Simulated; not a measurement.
**SiC (Moissanite 3C, F-43m): modes against uniaxial strain along [110]**

Wanted: the shifts of the zone-centre modes of SiC (Moissanite 3C, F-43m) with strain.

Calculated with an electronic-structure code; DFT PBE, scalar-relativistic, plane waves, PAW; PAW set soft_1.

## (1) The structure

It takes space group F-43m (No. 216, cubic). The conventional cell has a = 4.358 Å, b = 4.358 Å, c = 4.358 Å, α = 90.00°, β = 90.00°, γ = 90.00°. Nearest to C lie 4 Si at 1.89 Å. Si has 4 C at 1.89 Å nearest. Farther neighbours are not listed.

## (2) Relaxation

Harmonic phonons are second derivatives at a point where the forces vanish, and they are wanted at zero stress, so atoms and cell are relaxed first.

File input.yaml:

```yaml
crystal:
  lattice:
    - [0.0, 2.179, 2.179]
    - [2.179, 0.0, 2.179]
    - [2.179, 2.179, 0.0]
  atoms:
    - { symbol: C, position: [0.75, 0.75, 0.75] }
    - { symbol: Si, position: [0.0, 0.0, 0.0] }
kpoints:
  mp_grid: { grid: [10, 10, 10] }
hamiltonian:
  xc: pbe
  pseudopotentials: { kind: paw, paw: { folder: soft_1 } }
scf:
  occupations: { method: gaussian, width: 0.02 }
output:
  forces: true
  stress: true
  eigenvalues: true
  write_density: true
  write_potential: true
  elf: true
  volumetric_format: npy
relax:
  adjacent_minimum: "off"
  f_tol: 0.005
  max_steps: 80
  cell: { stress_tol: 0.05 }
```

On the command line:

```sh
$ dft run input.yaml --threads 4 --pin off --max-ram 10240MiB --backend cpu --events-out ev --progress --plain --runs-dir out
```

Numbers of over 12 decimals in the logs are rounded to 6 here.

The log of the run:

```text
Engine: dft, aarch64-unknown-linux-gnu
Pseudopotentials: kind: paw
Pseudopotential: C, paw, valence charge 4, recommended cutoff 420 eV (normal), soft_1/C.paw
Pseudopotential: Si, paw, valence charge 4, recommended cutoff 420 eV (normal), soft_1/Si.paw
Functional definition: PBE
  parameter kappa = 0.804
  parameter beta = 0.066725
  exchange = pbe_x(kappa = kappa, mu = beta*pi^2/3)
  correlation = pbe_c(beta = beta)
Crystal: 2 atoms, lattice volume = 20.692 Å³
Basis set: ecut = 420 eV, 411 PW (Γ), exchange–correlation on 48×48×48 points (8 copies of the dense FFT grid, shifted against one another)
Bands: 8, of which v1, the nominal top of the filled ones, is band 4 counted from 1 (3 counted from 0)
Symmetry: 24 space group operations
Space group: F-43m (ITA 216), of the structure as read, at distance tolerance 2.7e-5 Å
k-points: 47 of 1000 (time reversal used)
Non-local potential: C, projectors of the file, l = 0: 2, l = 1: 2, l = 2: 1
Non-local potential: Si, projectors of the file, l = 0: 2, l = 1: 2, l = 2: 1
PAW form: soft (Blöchl's): semilocal exchange-correlation on the pseudo side does not see the compensation charge
PAW one-centre angular grid: C, 110 points (default); XC on 64 Gauss nodes
PAW one-centre angular grid: Si, 110 points (default); XC on 64 Gauss nodes
Initial density: superposition of atomic densities (chi_scale 0.1, normalization cell, long waves kept (reshape's long-wave potential 0.00 eV rms))
Initial wavefunctions: pseudopotential atomic-orbital guess
Functional: x = pbe(κ = 0.804, μ = 0.219515), c = pbe(β = 0.066725)
SCF iter   1: F=—  HF=-888.656753 eV  |F-HF|=—  |Δ(HF+E_count)|=         —  Δρ=1.38e-1  dr2=4.84e0  ethr=3.10e-3  ⟨swp⟩=6.0  Hψ=3181  notcnv=0
preconditioner: auto → none  [insulator: Δε(μ)=3.270 eV  Ē_g=14.739 eV  σ=0.020 eV  W_gap=1.00  n_scr=0 (ndim 8)  ℏωp=23.1 eV  f_vac=0.000  D(μ)=0.00/eV (n_scr^D=0)  ε∞_Penn≈3.5]
SCF iter   2: F=—  HF=-887.238715 eV  |F-HF|=—  |Δ(HF+E_count)|=    1.42e0  Δρ=4.97e-2  dr2=3.19e-1  ethr=3.10e-3  ⟨swp⟩=3.1  Hψ=1302  notcnv=0
SCF iter   3: F=—  HF=-887.161680 eV  |F-HF|=—  |Δ(HF+E_count)|=   7.70e-2  Δρ=1.98e-2  dr2=4.20e-2  ethr=3.10e-3  ⟨swp⟩=2.3  Hψ=787  notcnv=0
SCF iter   4: F=—  HF=-887.159562 eV  |F-HF|=—  |Δ(HF+E_count)|=   2.12e-3  Δρ=1.40e-3  dr2=2.74e-4  ethr=5.25e-4  ⟨swp⟩=2.0  Hψ=564  notcnv=0
SCF iter   5: F=—  HF=-887.159681 eV  |F-HF|=—  |Δ(HF+E_count)|=   1.19e-4  Δρ=2.22e-4  dr2=3.36e-6  ethr=3.43e-6  ⟨swp⟩=2.4  Hψ=574  notcnv=0
SCF iter   6: F=—  HF=-887.159693 eV  |F-HF|=—  |Δ(HF+E_count)|=   1.25e-5  Δρ=5.46e-5  dr2=3.03e-7  ethr=1.25e-9  ⟨swp⟩=11.0  Hψ=2931  notcnv=0
SCF iter   7: F=-887.159693 eV  HF=-887.159693 eV  |F-HF|=7.30e-10  |Δ(HF+E_count)|=   8.11e-8  Δρ=6.55e-6  dr2=4.29e-9  ethr=1.25e-9  ⟨swp⟩=7.5  Hψ=1734  notcnv=0
SCF 1 converged in 7 iterations: F = -887.159693 eV  dr2 = 4.29e-9
  greatest PAW one-centre occupation: 0.647 electrons in one spin orbital (limit 2), on the C atom at site 0 (counted from 0), in its partial waves of l = 0
relax step   1: F+E_penalty+E_count = -887.15969326 eV  Δ(F+E_penalty+E_count) = +0.000e0 eV  max|allowed force component| = 3.146e-16 eV/Å  Δτ_max = 0.0000 Å  P = +3.272 GPa  Ω = 20.692 Å³  (7 SCF iters, dr2 threshold 1.00e-7 eV, accepted)
Crystal: 2 atoms, lattice volume = 20.854 Å³
Initial density: handed on by an earlier stage of this run
Initial wavefunctions: those handed on with the density
iter 1 solved again at ethr=1.21e-5 eV; its pass at ethr=3.10e-3 eV (dr2=9.65e-4 eV) is discarded
SCF iter   1: F=—  HF=-887.162253 eV  |F-HF|=—  |Δ(HF+E_count)|=         —  Δρ=1.89e-3  dr2=9.40e-4  ethr=1.21e-5  ⟨swp⟩=1.1  Hψ=3250  notcnv=0
preconditioner: auto → none  [insulator: Δε(μ)=1.343 eV  Ē_g=13.967 eV  σ=0.020 eV  W_gap=1.00  n_scr=0 (ndim 8)  ℏωp=23.0 eV  f_vac=0.000  D(μ)=0.00/eV (n_scr^D=0)  ε∞_Penn≈3.7]
SCF iter   2: F=—  HF=-887.161973 eV  |F-HF|=—  |Δ(HF+E_count)|=   2.80e-4  Δρ=5.00e-4  dr2=4.32e-5  ethr=1.17e-5  ⟨swp⟩=2.4  Hψ=721  notcnv=0
SCF iter   3: F=—  HF=-887.161968 eV  |F-HF|=—  |Δ(HF+E_count)|=   4.35e-6  Δρ=1.53e-4  dr2=4.21e-6  ethr=5.40e-7  ⟨swp⟩=2.6  Hψ=547  notcnv=0
SCF iter   4: F=-887.161968 eV  HF=-887.161968 eV  |F-HF|=2.44e-8  |Δ(HF+E_count)|=   4.93e-7  Δρ=1.81e-5  dr2=4.81e-8  ethr=2.50e-9  ⟨swp⟩=6.2  Hψ=2073  notcnv=0
SCF 2 converged in 4 iterations: F = -887.161968 eV  dr2 = 4.81e-8
  greatest PAW one-centre occupation: 0.646 electrons in one spin orbital (limit 2), on the C atom at site 0 (counted from 0), in its partial waves of l = 0
relax step   2: F+E_penalty+E_count = -887.16196797 eV  Δ(F+E_penalty+E_count) = -2.275e-3 eV  max|allowed force component| = 5.551e-17 eV/Å  Δτ_max = 0.0000 Å  P = +1.525 GPa  Ω = 20.854 Å³  energy of the carried Pulay correction = -1.437e-4 eV  (4 SCF iters, dr2 threshold 2.00e-7 eV, accepted)
Crystal: 2 atoms, lattice volume = 20.997 Å³
iter 1 solved again at ethr=9.33e-6 eV; its pass at ethr=3.10e-3 eV (dr2=7.47e-4 eV) is discarded
SCF iter   1: F=—  HF=-887.162752 eV  |F-HF|=—  |Δ(HF+E_count)|=         —  Δρ=1.65e-3  dr2=7.28e-4  ethr=9.33e-6  ⟨swp⟩=1.0  Hψ=3260  notcnv=0
preconditioner: auto → none  [insulator: Δε(μ)=1.353 eV  Ē_g=13.905 eV  σ=0.020 eV  W_gap=1.00  n_scr=0 (ndim 8)  ℏωp=22.9 eV  f_vac=0.000  D(μ)=0.00/eV (n_scr^D=0)  ε∞_Penn≈3.7]
SCF iter   2: F=—  HF=-887.162538 eV  |F-HF|=—  |Δ(HF+E_count)|=   2.14e-4  Δρ=4.49e-4  dr2=3.50e-5  ethr=9.09e-6  ⟨swp⟩=2.4  Hψ=715  notcnv=0
SCF iter   3: F=—  HF=-887.162535 eV  |F-HF|=—  |Δ(HF+E_count)|=   2.63e-6  Δρ=1.39e-4  dr2=3.51e-6  ethr=4.38e-7  ⟨swp⟩=2.6  Hψ=549  notcnv=0
SCF iter   4: F=-887.162535 eV  HF=-887.162535 eV  |F-HF|=2.34e-8  |Δ(HF+E_count)|=   3.00e-7  Δρ=1.70e-5  dr2=4.26e-8  ethr=2.50e-9  ⟨swp⟩=6.2  Hψ=2084  notcnv=0
SCF 3 converged in 4 iterations: F = -887.162535 eV  dr2 = 4.26e-8
  greatest PAW one-centre occupation: 0.645 electrons in one spin orbital (limit 2), on the C atom at site 0 (counted from 0), in its partial waves of l = 0
relax step   3: F+E_penalty+E_count = -887.16253503 eV  Δ(F+E_penalty+E_count) = -5.671e-4 eV  max|allowed force component| = 1.295e-16 eV/Å  Δτ_max = 0.0000 Å  P = +0.031 GPa  Ω = 20.997 Å³  energy of the carried Pulay correction = -2.702e-4 eV  (4 SCF iters, dr2 threshold 2.00e-7 eV, accepted)
[...]
relax step   4: F+E_penalty+E_count = -887.16283285 eV  Δ(F+E_penalty+E_count) = -2.978e-4 eV  max|allowed force component| = 1.804e-16 eV/Å  Δτ_max = 0.0000 Å  P = +0.055 GPa  Ω = 20.997 Å³  stress off target by 5.52e-2 GPa  SCF on the basis re-selected at this cell (its energy is not comparable with the rows above)  (5 SCF iters)
[...]
relax step   5: F+E_penalty+E_count = -887.16282910 eV  Δ(F+E_penalty+E_count) = +3.753e-6 eV  max|allowed force component| = 1.180e-16 eV/Å  Δτ_max = 0.0000 Å  P = +0.001 GPa  Ω = 21.003 Å³  energy of the carried Pulay correction = -4.688e-6 eV  (3 SCF iters, dr2 threshold 7.63e-9 eV, accepted)
iter 1 solved again at ethr=5.83e-8 eV; its pass at ethr=3.10e-3 eV (dr2=4.66e-6 eV) is discarded
SCF iter   1: F=—  HF=-887.162829 eV  |F-HF|=—  |Δ(HF+E_count)|=         —  Δρ=5.33e-6  dr2=4.74e-9  ethr=5.83e-8  ⟨swp⟩=3.1  Hψ=4416  notcnv=0
SCF iter   2: F=—  HF=-887.162838 eV  |F-HF|=—  |Δ(HF+E_count)|=   8.11e-6  Δρ=2.76e-6  dr2=1.09e-9  ethr=5.93e-11  ⟨swp⟩=2.1  Hψ=559  notcnv=0
SCF iter   3: F=—  HF=-887.162838 eV  |F-HF|=—  |Δ(HF+E_count)|=  1.70e-10  Δρ=1.39e-6  dr2=4.89e-10  ethr=1.36e-11  ⟨swp⟩=2.1  Hψ=532  notcnv=0
SCF iter   4: F=-887.162838 eV  HF=-887.162838 eV  |F-HF|=7.96e-12  |Δ(HF+E_count)|=  1.45e-10  Δρ=2.77e-7  dr2=1.53e-11  ethr=1.00e-12  ⟨swp⟩=4.2  Hψ=1677  notcnv=0
SCF 6 converged in 4 iterations: F = -887.162838 eV  dr2 = 1.53e-11
relax step   6: F+E_penalty+E_count = -887.16283760 eV  Δ(F+E_penalty+E_count) = -8.501e-6 eV  max|allowed force component| = 8.789e-17 eV/Å  Δτ_max = 0.0000 Å  P = +0.001 GPa  Ω = 21.003 Å³  stress off target by 1.14e-3 GPa  SCF on the basis re-selected at this cell (its energy is not comparable with the rows above)  (4 SCF iters)
basis re-selected at this cell: Δ(F+E_penalty+E_count) = -8.501e-6 eV, ΔP = +0.000 GPa vs the last step (what re-selecting the basis moved, of the pressure what is left beyond the Pulay correction that the steps carried, after the strain that the cell walked since its last selection, with what the two solves' SCF thresholds leave and, on support functions, any second-order correction that the steps lacked; it is no m [...]
SCF converged after 4 iterations
Free energy (F): -887.162838 eV
Harris-Foulkes:  -887.162838 eV  (|F-HF|=7.96e-12)
Internal energy: -887.162838 eV  (E = F + TS)
E sigma→0 (E₀):  -887.162838 eV
Fermi energy:    9.981344 eV
--- Per-component energies (eV) ---
  E_band       = 27.497606
  E_kinetic    = 132.563045
  E_local      = -96.369043  (includes V_loc(G=0)·N_el)
  E_nonlocal   = 45.009399
  E_hartree    = 31.978308
  E_xc         = -105.399903
  E_vxc        = -108.346402  (∫ρ·V_xc dr)
  E_paw        = -611.572753  (= ΣΔE_a)
  E_vpaw       = -9.316084  (= ΣTr[D̂ρ^β])
  E_aug_tail   = 0.000052  (compensation charges beyond the density's cutoff)
  E_ewald      = -283.371943
  E_smearing   = -0.000000  (= −TS)
  E_closure    = 0.000000  (closes the sum)
  Σ components = -887.162838   (vs F -887.162838, Δ=0.00e0)
--- Forces (eV/Å), atoms counted from 1 ---
  atom   1  C     -0.00000000    -0.00000000    -0.00000000
  atom   2  Si    -0.00000000     0.00000000     0.00000000
  max |Σ_I F_I| component: 1.11e-16 eV/Å
--- Stress (GPa, compression-positive) ---
        0.001139      -0.000000       0.000000
        0.000000       0.001139       0.000000
       -0.000000       0.000000       0.001139
  P = ⅓ Tr σ = 0.0011 GPa (0.011 kbar)
--- Band table (eV; the first three rows and the last of 47) ---
  k-point 0: bands = ["-5.9964", "9.2947", "9.2947", "9.2947", "15.3264", "16.4980", "16.4980", "16.4980"]
  k-point 1: bands = ["-5.8034", "8.2871", "9.1611", "9.1611", "15.6157", "16.7384", "16.7384", "16.7471"]
  k-point 2: bands = ["-5.2332", "6.1807", "8.8547", "8.8547", "15.3547", "17.1000", "17.1000", "17.9233"]
  k-point 46: bands = ["-0.8480", "2.1822", "4.5583", "4.7739", "13.9591", "17.2504", "19.1903", "20.3615"]
--- Relaxed structure (4 steps of the walk, 4 accepted, 2 SCFs on fresh bases) ---
  F+E_penalty+E_count = -887.16283760 eV   max|allowed force component| = 8.789e-17 eV/Å   (the final SCF, on the basis selected at the relaxed cell)
  cell:  # Å, volume = 21.0028 Å³
    - [0, 2.189856, 2.189856]
    - [2.189856, 0, 2.189856]
    - [2.189856, 2.189856, 0]
  atoms:
    - { symbol: C, position: [0.75, 0.75, 0.75] }
    - { symbol: Si, position: [0, 0, 0] }
```

Elapsed: 1.9 s, on 4 threads of Arm Neoverse V2, shared host; peak memory 0.28 GiB.

Relaxation path:

```csv
step,energy less that of the first step (eV),largest force component (eV/Å),pressure (GPa),volume (Å³)
1,0.0000,0.0000,3.27,20.69
2,-0.0023,0.0000,1.53,20.85
3,-0.0028,0.0000,0.03,21.00
4*,-0.0031,0.0000,0.06,21.00
5,-0.0031,0.0000,0.00,21.00
6*,-0.0031,0.0000,0.00,21.00
```

Relaxation steps marked * repeat the geometry before them on a plane-wave basis chosen anew for their cell, so energy and pressure can jump there.

Forces are held to the 24 operations that the run works with; a distortion that breaks them can't arise in this run.

```csv
"conventional cell, symmetrised",before,after,change
a (Å),4.358,4.380,+0.5 %
b (Å),4.358,4.380,+0.5 %
c (Å),4.358,4.380,+0.5 %
volume (Å³/atom),10.35,10.50,+1.5 %
```

Final coordinates:

```cif
data_structure
_symmetry_space_group_name_H-M 'P 1'
_symmetry_Int_Tables_number 1
_cell_length_a 3.0969
_cell_length_b 3.0969
_cell_length_c 3.0969
_cell_angle_alpha 60.000
_cell_angle_beta 60.000
_cell_angle_gamma 60.000
_cell_volume 21.00
loop_
_atom_site_label
_atom_site_type_symbol
_atom_site_fract_x
_atom_site_fract_y
_atom_site_fract_z
_atom_site_occupancy
C1 C 0.75000 0.75000 0.75000 1
Si2 Si 0.00000 0.00000 0.00000 1
```

Numbers from this step:

```yaml
pressure: 0.001139 GPa
gap_on_the_k_mesh: 1.373 eV
volume_per_atom: 10.50 Å³
```

ELF in the ac plane of a cell with a along [110], b along [-110] and c along [001] of the cube at fractional y = 0.000, with atoms of C and Si within 0.2 Å of it. It is the smooth field of the valence electrons, not physical close to the nuclei.

Ten even steps from '0' (0.02) to '9' (0.90), each cell a mean:
```
22443432223433432
33210123332211233
33100013432100123
11000001111000011
00011100000011000
00145410000355200
01478741002688620
13676763125766752
36841586347722774
48963798469844896
38997997359988995
34887884336877863
```
Columns run along a (6.2 Å), rows up along c (4.4 Å), edges of the conventional cell, whose origin can differ from the input's. Atoms in or near the plane, at fractional coordinates: C at (0.75, 0.25), C at (0.25, 0.25), Si at (0.50, 0.00), Si at (0.00, 0.00).

Valence density in the ac plane of a cell with a along [110], b along [-110] and c along [001] of the cube at fractional y = 0.000, with atoms of C and Si within 0.2 Å of it. It is the smooth field of the valence electrons, not physical close to the nuclei.

Ten even steps from '0' (0.1 e/Å³) to '9' (1.7 e/Å³), each cell a mean:
```
01110111001100110
11000001111000011
11000001110000001
00000000000000000
00000000000000000
00011100000011000
00133210000233200
01368620001488410
12599942113799731
13699953124899742
13466642124566531
01222221012222220
```
Columns run along a (6.2 Å), rows up along c (4.4 Å), edges of the conventional cell, whose origin can differ from the input's. Atoms in or near the plane, at fractional coordinates: C at (0.75, 0.25), C at (0.25, 0.25), Si at (0.50, 0.00), Si at (0.00, 0.00).

Electrostatic potential energy in the ac plane of a cell with a along [110], b along [-110] and c along [001] of the cube at fractional y = 0.000, with atoms of C and Si within 0.2 Å of it. With pseudopotentials it is smooth inside the atoms' cores, unlike the true potential.

Ten even steps from '0' (-41 eV) to '9' (13 eV), each cell a mean:
```
53699863544899844
35899985346899864
78999998788999988
99999999999999999
99999999999999999
99999999999999999
99988899999988999
99842589999733799
99710179998400489
67720277667500576
34775773335766753
73689853753799735
```
Columns run along a (6.2 Å; values clipped at the 3rd and 97th percentile), rows up along c (4.4 Å), edges of the conventional cell, whose origin can differ from the input's. Atoms in or near the plane, at fractional coordinates: C at (0.75, 0.25), C at (0.25, 0.25), Si at (0.50, 0.00), Si at (0.00, 0.00).

In this step the volume went from 10.35 to 10.50 Å³/atom.

## (3) Tight relaxation

Phonons need small forces and stress, so the relaxation is finished with tight tolerances on 12×12×12 k points.

File input.yaml:

```yaml
crystal:
  lattice:
    - [0.0, 2.1898563756, 2.1898563756]
    - [2.1898563756, 0.0, 2.1898563756]
    - [2.1898563756, 2.1898563756, 0.0]
  atoms:
    - { symbol: C, position: [0.75, 0.75, 0.75] }
    - { symbol: Si, position: [0.0, 0.0, 0.0] }
kpoints:
  mp_grid: { grid: [12, 12, 12] }
hamiltonian:
  xc: pbe
  pseudopotentials: { kind: paw, paw: { folder: soft_1 } }
scf:
  occupations: { method: fixed }
output:
  forces: true
  stress: true
  eigenvalues: true
relax:
  adjacent_minimum: "off"
  f_tol: 0.001
  max_steps: 60
  cell: { stress_tol: 0.01 }
```

The log of the run:

```text
[...]
Crystal: 2 atoms, lattice volume = 21.003 Å³
Basis set: ecut = 420 eV, 411 PW (Γ), exchange–correlation on 48×48×48 points (8 copies of the dense FFT grid, shifted against one another)
Bands: 8, of which v1, the nominal top of the filled ones, is band 4 counted from 1 (3 counted from 0)
Symmetry: 24 space group operations
[...]
k-points: 72 of 1728 (time reversal used)
[...]
P = ⅓ Tr σ = -0.0002 GPa (-0.002 kbar)
--- Band table (eV; the first three rows and the last of 72) ---
[...]
--- Relaxed structure (1 steps of the walk, 1 accepted, 1 SCFs on fresh bases) ---
[...]
cell:  # Å, volume = 21.0028 Å³
    - [0.0, 2.1898563756, 2.1898563756]
    - [2.1898563756, 0.0, 2.1898563756]
    - [2.1898563756, 2.1898563756, 0.0]
  atoms:
    - { symbol: C, position: [0.75, 0.75, 0.75] }
    - { symbol: Si, position: [0.0, 0.0, 0.0] }
[key lines of the parts left out:]
SCF converged after 5 iterations
Free energy (F): -887.162946 eV
Fermi energy:    9.294494 eV
```

The job ended after 0.94 s (4 threads; peak memory 0.28 GiB).

Little changed from the start: no atom moved by 0.005 Å and no cell edge by 0.1 %.

Numbers from this step:

```yaml
pressure: -1.62e-4 GPa
gap_on_the_k_mesh: 1.374 eV
```

The forces vanish by symmetry and the pressure is 0.000 GPa, within the tolerances set. The cell now holds 10.50 Å³/atom.

[end of part 1 of 3]

[Logs are printed without paths, hosts, clocks, repeated set-up lines and the standing remarks that a program may print on its own settings, such as how far it seeks lower states.]

[Hosts, paths, dates, database ids (printed as entryN), source tags and the programs' standing remarks are cut or masked in the printed files.]
